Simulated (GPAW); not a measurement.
Two runs on FeS2 (Marcasite).

The database entry behind the starting cell differs from later determinations by our own check (an axis about 0.6 % short against later determinations), so it need not match the best structure at ambient conditions.

Symmetry: Pnnm, No. 58, orthorhombic system. The conventional cell has a = 4.440 Å, b = 5.390 Å, c = 3.370 Å, α = 90.00°, β = 90.00°, γ = 90.00°. Nearest to Fe lie 6 S at 2.21 to 2.24 Å. Nearest to S lie 3 Fe at 2.21 to 2.24 Å and 1 S at 2.25 Å. Farther neighbours and most contacts between anions are not listed.

```xyz
6
Lattice="4.4400 0.0000 0.0000 0.0000 5.3900 0.0000 0.0000 0.0000 3.3700" Properties=species:S:1:pos:R:3 pbc="T T T"
Fe    0.0000    0.0000    0.0000
Fe    2.2200    2.6950    1.6850
S     0.9013    2.0212    0.0000
S     1.3187    4.7162    1.6850
S     3.5387    3.3687    0.0000
S     3.1213    0.6737    1.6850
```

The cell and positions come from the Crystallography Open Database and are kept as given unless a step says otherwise.

The first (GPAW, G0W0 on LDA, PAW, 2×2×4 mesh, 95 bands, screening to 65 eV, Godby-Needs plasmon pole) moved the gap on the mesh from 0.77 eV to 1.36 eV.

Question: What gap does the second give (GPAW, G0W0 on LDA, PAW, 2×2×4 mesh, 95 bands, screening to 65 eV, full frequency, Hilbert transform)?

1.37 eV, that is +0.004 eV from the first. These two treatments agree here; that need not hold for other pole counts or grids.

These stock PAW sets were not made for GW.

In the G0W0 run levels were corrected at 3 k points alone, so a gap called «on the mesh» is the least over those, and an edge elsewhere would be missed.

Measured cost of this study's runs, whether or not they are used above (GPAW, LDA, FeS2, 6 atoms, k-mesh 2×2×4, cutoff 600 eV), all on 4 MPI ranks of Arm Neoverse V2, shared host:

| run | bands | screening cutoff | frequencies | wall time |
| --- | --- | --- | --- | --- |
| states at fixed density | 105 | – | – | 30 s |
| G0W0 | 95 | 65 eV | plasmon pole | 19 s |
| G0W0 | 95 | 65 eV | full frequency | 33 s |

Each time is that of one step. Some steps read the files of earlier runs, which need not all be listed here.

[Paths, hosts, dates, memory and timing lines, banners, echoed tables and standing remarks are left out of the program output.]

[Logs are printed without paths, hosts, clocks, repeated set-up lines and the standing remarks that a program may print on its own settings, such as how far it seeks lower states.]

[Runs of the session that timed out or met a known fault of the program may be left out.]

[Hosts, paths, dates, database ids (printed as entryN), source tags and the programs' standing remarks are cut or masked in the printed files.]
